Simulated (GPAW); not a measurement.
Records of electronic-structure calculations.

```cif
data_si3nip4
_symmetry_space_group_name_H-M 'I-42m'
_symmetry_Int_Tables_number 121
_cell_length_a 5.1598
_cell_length_b 5.1598
_cell_length_c 10.3500
_cell_angle_alpha 90.000
_cell_angle_beta 90.000
_cell_angle_gamma 90.000
_cell_volume 275.55
loop_
_atom_site_label
_atom_site_type_symbol
_atom_site_symmetry_multiplicity
_atom_site_Wyckoff_symbol
_atom_site_fract_x
_atom_site_fract_y
_atom_site_fract_z
_atom_site_occupancy
Si1 Si 2 b 0.50000 0.50000 0.00000 1
Si2 Si 4 d 0.50000 0.00000 0.25000 1
Ni1 Ni 2 a 0.00000 0.00000 0.00000 1
P1 P 8 i 0.74280 0.25720 0.38140 1
_calc_subject 'Quasiparticle gap of Si3NiP4 (I-42m) in GPAW'
_calc_method 'DFT, LDA, plane waves, PAW (and 1 further level or step)'
_calc_program 'GPAW 26.7.0'
_calc_settings_of_one_run 'cutoff 600 eV, GPAW PAW setups 1.2.1 data release, 4×4×4 k-mesh, nbands 233'
_calc_cost '4 runs, 12 min in all on 4 MPI ranks of Arm Neoverse V2, shared host (the runs of this entry)'
_calc_notes 'This run has no spin polarisation, although Ni can carry a moment. The cell and positions come from the Crystallography Open Database and are kept as given unless a step says otherwise. Bands and cutoff are finite, so the gap is not at the basis limit. The miss can reach some tenths of an eV and take either sign; the mesh is an error of its own. The runs have no spin polarisation. For a closed low-spin shell that is the natural state; where a d or f shell is open it is a constraint, and the gap is then not the crystal’s own.'
_calc_lda_gap '0.29 eV, indirect'
_calc_g0w0_gap_on_the_mesh '0.39 eV'
_calc_gw_settings '4×4×4 mesh, 223 bands, screening to 80 eV, Godby-Needs plasmon pole'
_calc_known_limits 'not at the basis limit; no spin polarisation; d states lean on the start'
```

[Paths, hosts, dates, memory and timing lines, banners, echoed tables and standing remarks are left out of the program output.]

[Logs are printed without paths, hosts, clocks, repeated set-up lines and the standing remarks that a program may print on its own settings, such as how far it seeks lower states.]

[Runs of the session that timed out or met a known fault of the program may be left out.]

[Hosts, paths, dates, database ids (printed as entryN), source tags and the programs' standing remarks are cut or masked in the printed files.]
